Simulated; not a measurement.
System: GdB2Ru, space group Amm2.

It takes space group Amm2 (No. 38, orthorhombic). The conventional cell has a = 3.898 Å, b = 4.926 Å, c = 6.344 Å, α = 90.00°, β = 90.00°, γ = 90.00°. Nearest to Gd lie 8 B at 2.80 to 2.87 Å. Nearest to Ru lie 4 B at 2.02 to 2.13 Å. Nearest to B lie 1 B at 1.71 Å and 2 Ru at 2.02 to 2.13 Å and 4 Gd at 2.80 to 2.87 Å. Relaxed from a cell built as: invented: GdFeC2 (Amm2) with Ru for Fe, B for C. Farther neighbours are not listed.

```cif
data_structure
_symmetry_space_group_name_H-M 'P 1'
_symmetry_Int_Tables_number 1
_cell_length_a 3.8981
_cell_length_b 8.0322
_cell_length_c 6.3444
_cell_angle_alpha 37.827
_cell_angle_beta 90.000
_cell_angle_gamma 90.000
_cell_volume 121.82
loop_
_atom_site_label
_atom_site_type_symbol
_atom_site_fract_x
_atom_site_fract_y
_atom_site_fract_z
_atom_site_occupancy
Gd1 Gd 0.00000 0.00000 0.98745 1
Gd2 Gd 0.00000 0.50000 0.98745 1
Ru3 Ru 0.50000 0.00000 0.39451 1
Ru4 Ru 0.50000 0.50000 0.39451 1
B5 B 0.50000 0.82676 0.87476 1
B6 B 0.50000 0.32676 0.87476 1
B7 B 0.50000 0.17324 0.52827 1
B8 B 0.50000 0.67324 0.52827 1
```

Level of theory: PBE with U = 6 eV on Gd f; plane-wave spin-polarised DFT, collinear, default PAW files, self-consistent single point. Run with cutoff 420 eV, 10×5×10 k-mesh, Fermi-Dirac occupations, smearing width 0.1 eV, initial order antiferro q=(0,1/2,1/2) +-, supercell matrix ([1, 0, 0], [0, 2, 0], [0, 1, 1]), start orbitals atoms, PAW set soft 2, starting moments 7 -7 0 0 0 0 0 0 μB. Functional: PBE with U = 6 eV on Gd f. The 4f shell is half filled, so it carries no orbital moment to first order.

Give the site moment at this level of theory.

By Hund's rule a half-filled 4f shell holds seven parallel spins, so Gd carries about 7 μB. Opposed moments of equal size cancel, so the cell has no net moment. Symmetry leaves 3 kinds of site among the 8 atoms, and equivalent atoms carry values of equal size. Of the site moment by atom, the largest in size is 7.02 μB, on Gd1.

Site moment by atom:

| atom | site moment (μB) |
| --- | --- |
| Gd1 | 7.02 |
| Gd2 | -7.02 |
| Ru3 | 0.01 |
| Ru4 | -0.01 |
| B5 | 0.00 |
| B6 | 0.00 |
| B7 | 0.00 |
| B8 | 0.00 |

Measured cost: 71 s on 2 threads of Arm Neoverse V1, shared host (SCF, PBE+U, spin-polarised, GdB2Ru, 8 atoms, k-mesh 10×5×10, cutoff 420 eV).

[Logs and program files are shortened in this print: banners, set-up blocks, solver, clock and traceback lines can be left out without a mark of their own.]

[Logs are printed without paths, hosts, clocks, repeated set-up lines and the standing remarks that a program may print on its own settings, such as how far it seeks lower states.]

[Hosts, paths, dates, database ids (printed as entryN), source tags and the programs' standing remarks are cut or masked in the printed files.]

[Where a cell is said to come from a database of computed structures, the database is the Materials Project.]
